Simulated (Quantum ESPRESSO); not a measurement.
# CdS (Hawleyite): phonons by level of theory, part 3 of 7

Aim: how far do the phonons of CdS (Hawleyite) hang on the functional and the potentials?

Quantum ESPRESSO 7.5; DFT LDA, scalar-relativistic, plane waves, PseudoDojo norm-conserving pseudopotentials.

So far, highest optical zone-centre mode (no LO-TO term) (cm⁻¹): step 6 (modes with the sum rule) 244.

In doubt: a PseudoDojo file used here is known to give poor structures and forces (steps 9, 10, 11, 12), so the values of those runs are not to be relied on.

## Step 9: Self-consistent run for the response, PBE, PseudoDojo NC

Level of this step: DFT PBE, scalar-relativistic, plane waves, PseudoDojo norm-conserving pseudopotentials (Quantum ESPRESSO).

File scf.in:

```
 &control
    calculation='scf',
    prefix='x',
    outdir='./tmp',
    pseudo_dir='./pseudo',
    tprnfor=.true.,
    tstress=.true.,
 /
 &system
    ibrav=0,
    nat=2,
    ntyp=2,
    ecutwfc=102.0,
    occupations='fixed',
    nbnd=15,
 /
 &electrons
    conv_thr=1.0d-12,
    mixing_beta=0.7,
    electron_maxstep=100,
 /
ATOMIC_SPECIES
 Cd    112.4140  Cd.upf
 S      32.0600  S.upf
CELL_PARAMETERS angstrom
    -2.964526237    0.000000000    2.964526237
     0.000000000    2.964526237    2.964526237
    -2.964526237    2.964526237    0.000000000
ATOMIC_POSITIONS crystal
 Cd     0.000000000   0.000000000   0.000000000
 S      0.250000000   0.250000000   0.250000000
K_POINTS automatic
 8 8 8 0 0 0
```

The run is started by

```console
$ OMP_NUM_THREADS=1 mpirun -n 4 pw.x -nk 4 -in scf.in > scf.out
```

What it wrote:

```text
[banners, grids, parts of the stress and lines that vanish by symmetry left out]
[banner, memory and clock lines left out]
Program PWSCF v.7.5

[...]
kinetic-energy cutoff     =     102.0000  Ry
     charge density cutoff     =     408.0000  Ry
     scf convergence threshold =      1.0E-12
[...]
Exchange-correlation= PBE
                           (   1   4   3   4   0   0   0)
[...]
24 Sym. Ops. (no inversion) found
[...]
number of k points=    29
[...]
End of self-consistent calculation
[...]
highest occupied, lowest unoccupied level (ev):     6.3044    7.3430
!    total energy              =    -372.76982967 Ry
[...]
convergence has been achieved in  12 iterations
[...]
atom    1 type  1   force =     0.00000000   -0.00000000    0.00000000
     atom    2 type  2   force =    -0.00000000    0.00000000   -0.00000000
     Total force =     0.000000     Total SCF correction =     0.000000
[...]
total   stress  (Ry/bohr**3)                   (kbar)     P=       -0.33
[...]
XML data file, charge density, pseudopotentials, collected wavefunctions
```

It took 23 s on 4 MPI ranks of Arm Neoverse V1, shared host.

This step gave:

```yaml
pressure: -0.033 GPa
```

## Step 10: Zone-centre response, PBE, PseudoDojo NC

It starts from a fresh copy of the ground state of step 9.

File ph.in:

```
phonons
 &inputph
    prefix='x',
    outdir='./tmp',
    fildyn='g.dyn',
    tr2_ph=1.0d-18,
    epsil=.true.,
 /
0.000000000000 0.000000000000 0.000000000000
```

The run is started by

```console
$ OMP_NUM_THREADS=1 mpirun -n 4 ph.x -nk 4 -in ph.in > ph.out
```

What it wrote:

```text
[banners, grids, parts of the stress and lines that vanish by symmetry left out]
[banner, memory and clock lines left out]
Program PHONON v.7.5

[...]
Exchange-correlation= PBE
                           (   1   4   3   4   0   0   0)
[...]
kinetic-energy cut-off    =     102.0000  Ry
     charge density cut-off    =     408.0000  Ry
     convergence threshold     =      1.0E-18
[...]
Exchange-correlation= PBE
                           (   1   4   3   4   0   0   0)
[...]
q = (   0.0000000   0.0000000   0.0000000 )
     25 Sym.Ops. (with q -> -q+G )
     G cutoff =  648.6923  (  48869 G-vectors)     FFT grid: ( 54, 54, 54)
     number of k points=    29
[...]
Mode symmetry, T_d (-43m)  point group:
[...]
Dielectric constant
[...]
End of electric fields calculation
          Dielectric constant in cartesian axis
          (       6.798214503      -0.000000000      -0.000000000 )
[...]
Ey  (       -0.00000        2.24700       -0.00000 )
      Ez  (       -0.00000       -0.00000        2.24700 )
           atom    2  S     Mean Z*:       -2.26706
      Ex  (       -2.26706       -0.00000        0.00000 )
      Ey  (        0.00000       -2.26706       -0.00000 )
      Ez  (       -0.00000       -0.00000       -2.26706 )
          Effective charges Sum: Mean:       -0.02006
[...]
Effective charges (d Force / dE) in cartesian axis with asr applied:
           atom    1  Cd    Mean Z*:        2.25703
[...]
atom    2  S     Mean Z*:       -2.25703
[...]
q = (    0.000000000   0.000000000   0.000000000 )
[...]
freq (    1) =       0.040405 [THz] =       1.347757 [cm-1]
     freq (    2) =       0.040405 [THz] =       1.347757 [cm-1]
     freq (    3) =       0.040405 [THz] =       1.347757 [cm-1]
     freq (    4) =       6.479815 [THz] =     216.143362 [cm-1]
     freq (    5) =       6.479815 [THz] =     216.143362 [cm-1]
     freq (    6) =       6.479815 [THz] =     216.143362 [cm-1]
[...]
Mode symmetry, T_d (-43m)  point group:
     freq (   1-   3) =          1.3  [cm-1]   --> T_2  G_15 P_4   I+R
     freq (   4-   6) =        216.1  [cm-1]   --> T_2  G_15 P_4   I+R
```

Elapsed: 11 min, on 4 MPI ranks.

Numbers from this step:

| Quantity | Value |
| --- | --- |
| miss of the charge sum rule | 0.02006 e |
| largest acoustic frequency at the zone centre before the sum rule | 1.35 cm⁻¹ |
| highest optical zone-centre mode (no LO-TO term) | 216.1 cm⁻¹ |
| lowest optical zone-centre mode | 216.1 cm⁻¹ |
| mean high-frequency dielectric constant | 6.798 |
| largest Born charge in size (third of the trace) | 2.267 e |

Born charge (rows field, columns displacement), before the sum rule (e), principal values of the symmetric part by kind of site:

| atom | atoms with these values | low | middle | high | mean |
| --- | --- | --- | --- | --- | --- |
| Cd1 | 1 | 2.25 | 2.25 | 2.25 | 2.25 |
| S2 | 1 | -2.27 | -2.27 | -2.27 | -2.27 |

In full for Cd1:

```
2.25 0.00 0.00
0.00 2.25 0.00
0.00 0.00 2.25
```

The acoustic modes at Γ come out as far as 1.4 cm⁻¹ from zero, where they should vanish, a small numerical error; the Born charges miss their sum rule by 0.020 e, which is fair.

## Step 11: Modes with the sum rule, PBE, PseudoDojo NC

File dynmat.in:

```
 &input
    fildyn='g.dyn',
    asr='simple',
    fileig='dynmat.eig',
    lperm=.true.,
 /
```

The run is started by

```console
$ dynmat.x -in dynmat.in > dynmat.out
```

What it wrote:

```text
[banners, grids, parts of the stress and lines that vanish by symmetry left out]
[banner, memory and clock lines left out]
Program DYNMAT v.7.5

     Reading Dynamical Matrix from file g.dyn
     ...Force constants read
     ...epsilon and Z* read
     A direction for q was not specified:TO-LO splitting will be absent

     Polarizability (A^3 units)
     multiply by 0.340978 for Clausius-Mossotti correction
        24.042538   -0.000000   -0.000000
        -0.000000   24.042538   -0.000000
[...]
IR activities are in (D/A)^2/amu units

# mode   [cm-1]    [THz]      IR
    1     -0.00   -0.0000    0.0000
    2      0.00    0.0000    0.0000
    3      0.00    0.0000    0.0000
    4    216.15    6.4801    4.7114
    5    216.15    6.4801    4.7114
    6    216.15    6.4801    4.7114

Electronic dielectric permittivity tensor (relative, adimensional)
[...]
... with zone-center polar mode contributions
[...]
-0.000000   10.925694   -0.000000
        -0.000000   -0.000000   10.925694
```

Elapsed: 0.47 s, on 1 thread.

Read from the output:

```yaml
highest_optical_zone_centre_mode_no_lo_to_term: 216.2 cm⁻¹
lowest_optical_zone_centre_mode: 216.2 cm⁻¹
mean_static_dielectric_constant: 10.93
```

Unit eigenvectors of the mass-weighted matrix after the sum rule; no LO-TO term. The modes at Γ (shares of kinetic energy by element, %):

| mode | frequency (cm⁻¹) | symmetry | Cd % | S % |
| --- | --- | --- | --- | --- |
| 1 | 0.0 | acoustic | 78 | 22 |
| 2 | 0.0 | acoustic | 78 | 22 |
| 3 | 0.0 | acoustic | 78 | 22 |
| 4 | 216.2 | T2 | 22 | 78 |
| 5 | 216.2 | T2 | 22 | 78 |
| 6 | 216.2 | T2 | 22 | 78 |

With PBE and PseudoDojo NC the highest optical mode lies at 216 cm⁻¹, -11.4 % from the first level, in a cell 9.1 % larger.

## Step 12: Check by a frozen phonon, PBE, PseudoDojo NC

The atoms are moved along one mode, by 0.015 Å at most in any Cartesian component, and the restoring forces give its frequency without the response code: a check of the response kernel of this functional.

File frozen.in:

```
 &control
    calculation='scf',
    prefix='x',
    outdir='./tmp',
    pseudo_dir='./pseudo',
    tprnfor=.true.,
 /
 &system
    ibrav=0,
    nat=2,
    ntyp=2,
    ecutwfc=102.0,
    occupations='fixed',
    nbnd=15,
 /
 &electrons
    conv_thr=1.0d-11,
    mixing_beta=0.7,
    electron_maxstep=100,
 /
ATOMIC_SPECIES
 Cd    112.4140  Cd.upf
 S      32.0600  S.upf
CELL_PARAMETERS angstrom
    -2.964526237    0.000000000    2.964526237
     0.000000000    2.964526237    2.964526237
    -2.964526237    2.964526237    0.000000000
ATOMIC_POSITIONS crystal
 Cd     0.000721561  -0.000721561   0.000721561
 S      0.247470085   0.252529915   0.247470085
K_POINTS automatic
 8 8 8 0 0 0
```

The run is started by

```console
$ OMP_NUM_THREADS=1 mpirun -n 4 pw.x -nk 4 -in frozen.in > frozen.out
```

What it wrote:

```text
[banners, grids, parts of the stress and lines that vanish by symmetry left out]
[banner, memory and clock lines left out]
Program PWSCF v.7.5

     Message from routine setup:
     using ibrav=0 with symmetry is DISCOURAGED, use correct ibrav instead

     G-vector sticks info

     bravais-lattice index     =            0
     lattice parameter (alat)  =       7.9226  a.u.
     unit-cell volume          =     351.6353 (a.u.)^3
     number of atoms/cell      =            2
     number of atomic types    =            2
     number of electrons       =        26.00
     number of Kohn-Sham states=           15
     kinetic-energy cutoff     =     102.0000  Ry
     charge density cutoff     =     408.0000  Ry
     scf convergence threshold =      1.0E-11
     mixing beta               =       0.7000
     number of iterations used =            8  plain     mixing
     Exchange-correlation= PBE
                           (   1   4   3   4   0   0   0)

     celldm(1)=   7.922626  celldm(2)=   0.000000  celldm(3)=   0.000000
     celldm(4)=   0.000000  celldm(5)=   0.000000  celldm(6)=   0.000000

     crystal axes: (cart. coord. in units of alat)
               a(1) = (  -0.707107   0.000000   0.707107 )
               a(2) = (   0.000000   0.707107   0.707107 )
               a(3) = (  -0.707107   0.707107   0.000000 )

     reciprocal axes: (cart. coord. in units 2 pi/alat)
               b(1) = ( -0.707107 -0.707107  0.707107 )
               b(2) = (  0.707107  0.707107  0.707107 )
               b(3) = ( -0.707107  0.707107 -0.707107 )

     PseudoPot. # 1 for Cd read from file:
     ./pseudo/Cd.upf
     Pseudo is Norm-conserving + core correction, Zval = 20.0
     Using radial grid of 1368 points,  6 beta functions with:
                l(1) =   0
                l(2) =   0
                l(3) =   1
                l(4) =   1
                l(5) =   2
                l(6) =   2

     PseudoPot. # 2 for S  read from file:
     ./pseudo/S.upf
     Pseudo is Norm-conserving + core correction, Zval =  6.0
     Using radial grid of 1148 points,  6 beta functions with:
                l(1) =   0
                l(2) =   0
                l(3) =   1
                l(4) =   1
                l(5) =   2
                l(6) =   2

     atomic species   valence    mass     pseudopotential
     Cd               20.00   112.41400     Cd( 1.00)
     S                 6.00    32.06000     S ( 1.00)

      4 Sym. Ops. (no inversion) found

   Cartesian axes

     site n.     atom                  positions (alat units)
         1        Cd     tau(   1) = (  -0.0010204   0.0000000   0.0000000  )
         2        S      tau(   2) = (  -0.3499756   0.3535534   0.3535534  )

     number of k points=    95
                       cart. coord. in units 2pi/alat
        k(    1) = (   0.0000000   0.0000000   0.0000000), wk =   0.0039062
        k(    2) = (  -0.0883883   0.0883883  -0.0883883), wk =   0.0156250
        k(    3) = (  -0.1767767   0.1767767  -0.1767767), wk =   0.0156250
        [... further k-points left out ...]

     Dense  grid:    48869 G-vectors     FFT dimensions: (  54,  54,  54)

     Initial potential from superposition of free atoms

     starting charge      25.9997, renormalised to      26.0000
     Starting wfcs are   14 randomized atomic wfcs +    1 random wfcs

     per-process dynamical memory:    71.1 Mb

     Self-consistent Calculation

     iteration #  1     ecut=   102.00 Ry     beta= 0.70
     Davidson diagonalization with overlap
     ethr =  1.00E-02,  avg # of iterations =  5.0

     Threshold (ethr) on eigenvalues was too large:
     Diagonalizing with lowered threshold

     Davidson diagonalization with overlap
     ethr =  5.12E-04,  avg # of iterations =  1.7

     total energy              =    -372.71746388 Ry
     estimated scf accuracy    <       0.12887828 Ry

     iteration #  2     ecut=   102.00 Ry     beta= 0.70
     Davidson diagonalization with overlap
     ethr =  4.96E-04,  avg # of iterations =  2.4

     total energy              =    -372.75453368 Ry
     estimated scf accuracy    <       0.07312818 Ry

     iteration #  3     ecut=   102.00 Ry     beta= 0.70
     Davidson diagonalization with overlap
     ethr =  2.81E-04,  avg # of iterations =  2.0

     total energy              =    -372.76956819 Ry
     estimated scf accuracy    <       0.00066206 Ry

     iteration #  4     ecut=   102.00 Ry     beta= 0.70
     Davidson diagonalization with overlap
     ethr =  2.55E-06,  avg # of iterations =  6.4

     total energy              =    -372.76975606 Ry
     estimated scf accuracy    <       0.00010246 Ry

     iteration #  5     ecut=   102.00 Ry     beta= 0.70
     Davidson diagonalization with overlap
     ethr =  3.94E-07,  avg # of iterations =  2.1

     total energy              =    -372.76976957 Ry
     estimated scf accuracy    <       0.00000464 Ry

     iteration #  6     ecut=   102.00 Ry     beta= 0.70
     Davidson diagonalization with overlap
     ethr =  1.79E-08,  avg # of iterations =  2.3

     total energy              =    -372.76977104 Ry
     estimated scf accuracy    <       0.00000036 Ry

     iteration #  7     ecut=   102.00 Ry     beta= 0.70
     Davidson diagonalization with overlap
     ethr =  1.40E-09,  avg # of iterations =  2.8

     total energy              =    -372.76977114 Ry
     estimated scf accuracy    <       0.00000001 Ry

     iteration #  8     ecut=   102.00 Ry     beta= 0.70
     Davidson diagonalization with overlap
     ethr =  4.70E-11,  avg # of iterations =  3.4

     total energy              =    -372.76977114 Ry
     estimated scf accuracy    <          5.0E-09 Ry

     iteration #  9     ecut=   102.00 Ry     beta= 0.70
     Davidson diagonalization with overlap
     ethr =  1.93E-11,  avg # of iterations =  2.0

     total energy              =    -372.76977115 Ry
     estimated scf accuracy    <          1.2E-10 Ry

     iteration # 10     ecut=   102.00 Ry     beta= 0.70
     Davidson diagonalization with overlap
     ethr =  4.79E-13,  avg # of iterations =  3.0

     total energy              =    -372.76977115 Ry
     estimated scf accuracy    <          3.8E-11 Ry

     iteration # 11     ecut=   102.00 Ry     beta= 0.70
     Davidson diagonalization with overlap
     ethr =  1.47E-13,  avg # of iterations =  2.0

     End of self-consistent calculation

          k = 0.0000 0.0000 0.0000 (  6183 PWs)   bands (ev):

   -94.9695 -56.0336 -56.0326 -56.0316  -5.7732  -1.2660  -1.2541  -1.2425
    -0.8391  -0.8390   6.2964   6.3047   6.3115   7.3434  12.8412

          k =-0.0884 0.0884-0.0884 (  6111 PWs)   bands (ev):

   -94.9695 -56.0336 -56.0326 -56.0316  -5.7176  -1.2462  -1.2326  -1.1937
    -0.8398  -0.8395   5.3209   6.1852   6.2006   8.1738  12.5632

     [... levels at further k-points left out ...]

     highest occupied, lowest unoccupied level (ev):     6.3115    7.3434

!    total energy              =    -372.76977115 Ry
     estimated scf accuracy    <          1.5E-12 Ry

     The total energy is the sum of the following terms:
     one-electron contribution =    -254.93675767 Ry
     hartree contribution      =     132.49625920 Ry
     xc contribution           =     -54.73953411 Ry
     ewald contribution        =    -195.58973857 Ry

     convergence has been achieved in  11 iterations

     Forces acting on atoms (cartesian axes, Ry/au):

     atom    1 type  1   force =     0.00321257   -0.00000000    0.00000000
     atom    2 type  2   force =    -0.00321257    0.00000000   -0.00000000

     Total force =     0.004543     Total SCF correction =     0.000000

     XML data file, charge density, pseudopotentials, collected wavefunctions
```

Wall time 62 s (4 MPI ranks); 4.1 min of CPU time.

Read from the output:

```
gap on the k-mesh              : 1.032 eV
frequency from the forces      : 216.1 cm⁻¹
frequency from linear response : 216.2 cm⁻¹
```

The forces give 216.1 cm⁻¹ against 216.2 cm⁻¹ from linear response after the sum rule.

## Step 13: Relaxing the cell and atoms, PBE+D3(BJ), GBRV ultrasoft

The potential files change with the level, under the same file names as before.

This step: DFT PBE+D3(BJ), scalar-relativistic, plane waves, GBRV ultrasoft pseudopotentials (Quantum ESPRESSO 7.5).

File relax.in:

```
 &control
    calculation='vc-relax',
    prefix='x',
    outdir='./tmp',
    pseudo_dir='./pseudo',
    tprnfor=.true.,
    tstress=.true.,
    forc_conv_thr=2.0d-05,
    etot_conv_thr=1.0d-07,
    nstep=40,
 /
 &system
    ibrav=0,
    nat=2,
    ntyp=2,
    ecutwfc=48,
    ecutrho=288.0,
    occupations='fixed',
    nbnd=11,
    vdw_corr='grimme-d3',
    dftd3_version=4,
    dftd3_threebody=.false.,
 /
 &electrons
    conv_thr=1.0d-11,
    mixing_beta=0.7,
    electron_maxstep=100,
 /
 &ions
 /
 &cell
    press_conv_thr=0.2,
 /
ATOMIC_SPECIES
 Cd    112.4140  Cd.upf
 S      32.0600  S.upf
CELL_PARAMETERS angstrom
    -2.879839326    0.000000000    2.879839326
     0.000000000    2.879839326    2.879839326
    -2.879839326    2.879839326    0.000000000
ATOMIC_POSITIONS crystal
 Cd     0.000000000   0.000000000   0.000000000
 S      0.250000000   0.250000000   0.250000000
K_POINTS automatic
 8 8 8 0 0 0
```

The run is started by

```console
$ OMP_NUM_THREADS=1 mpirun -n 4 pw.x -nk 4 -in relax.in > relax.out
```

What it wrote:

```text
[banners, grids, parts of the stress and lines that vanish by symmetry left out]
[banner, memory and clock lines left out]
Program PWSCF v.7.5

[...]
kinetic-energy cutoff     =      48.0000  Ry
     charge density cutoff     =     288.0000  Ry
     scf convergence threshold =      1.0E-11
[...]
energy convergence thresh.=      1.0E-07
     force convergence thresh. =      2.0E-05
     press convergence thresh. =      2.0E-01
     Exchange-correlation=  SLA  PW   PBX  PBC
                           (   1   4   3   4   0   0   0)
[...]
24 Sym. Ops. (no inversion) found
[...]
number of k points=    29
[...]
End of self-consistent calculation
[...]
highest occupied, lowest unoccupied level (ev):     6.1316    7.3231
!    total energy              =    -138.95850724 Ry
[...]
convergence has been achieved in  11 iterations
[...]
kinetic-energy cutoff     =      48.0000  Ry
     charge density cutoff     =     288.0000  Ry
     scf convergence threshold =      1.0E-13
[...]
press convergence thresh. =      2.0E-01
     Exchange-correlation=  SLA  PW   PBX  PBC
                           (   1   4   3   4   0   0   0)
[...]
24 Sym. Ops. (no inversion) found
[...]
number of k points=    29
[...]
End of self-consistent calculation
[...]
highest occupied, lowest unoccupied level (ev):     5.4523    6.5371
!    total energy              =    -138.96055158 Ry
[...]
convergence has been achieved in  16 iterations
[...]
atom    1 type  1   force =     0.00000000   -0.00000000    0.00000000
     atom    2 type  2   force =     0.00000000    0.00000000   -0.00000000
     Total force =     0.000000     Total SCF correction =     0.000000
[...]
total   stress  (Ry/bohr**3)                   (kbar)     P=       -1.22
[...]
XML data file, charge density, pseudopotentials, collected wavefunctions
```

It took 33 s on 4 MPI ranks; 2.2 min of CPU time.

Relaxation path:

| step | energy less that of the first step (eV) | largest force (eV/Å) | pressure (GPa) | volume (Å³) |
| --- | --- | --- | --- | --- |
| 1 | 0.0000 | 0.0000 | 3.33 | 47.77 |
| 2 | -0.0139 | 0.0000 | 2.16 | 48.58 |
| 3 | -0.0228 | 0.0000 | 0.97 | 49.49 |
| 4 | -0.0252 | 0.0000 | 0.06 | 50.26 |
| 5 | -0.0252 | 0.0000 | 0.00 | 50.31 |
| 6 | -0.0252 | 0.0000 | 0.00 | 50.31 |
| 7 | -0.0278 | 0.0000 | -0.12 | 50.31 |

| conventional cell, symmetrised | before | after | change |
| --- | --- | --- | --- |
| a (Å) | 5.760 | 5.860 | +1.7 % |
| b (Å) | 5.760 | 5.860 | +1.7 % |
| c (Å) | 5.760 | 5.860 | +1.7 % |
| volume (Å³/atom) | 23.88 | 25.15 | +5.3 % |

Final coordinates:

```cif
data_structure
_symmetry_space_group_name_H-M 'P 1'
_symmetry_Int_Tables_number 1
_cell_length_a 4.1437
_cell_length_b 4.1437
_cell_length_c 4.1437
_cell_angle_alpha 60.000
_cell_angle_beta 60.000
_cell_angle_gamma 60.000
_cell_volume 50.31
loop_
_atom_site_label
_atom_site_type_symbol
_atom_site_fract_x
_atom_site_fract_y
_atom_site_fract_z
_atom_site_occupancy
Cd1 Cd 0.00000 0.00000 0.00000 1
S2 S 0.25000 0.25000 0.25000 1
```

This step gave:

| Quantity | Value |
| --- | --- |
| volume per atom | 25.15 Å³ |
| pressure | -0.122 GPa |
| gap on the k-mesh | 1.085 eV |

The volume changes by +5.3 % from the cell with which this run began.

[end of part 3 of 7]

[Host names and launcher messages were left out of these logs when they were recorded.]

[Logs are printed without paths, hosts, clocks, repeated set-up lines and the standing remarks that a program may print on its own settings, such as how far it seeks lower states.]

[Hosts, paths, dates, database ids (printed as entryN), source tags and the programs' standing remarks are cut or masked in the printed files.]
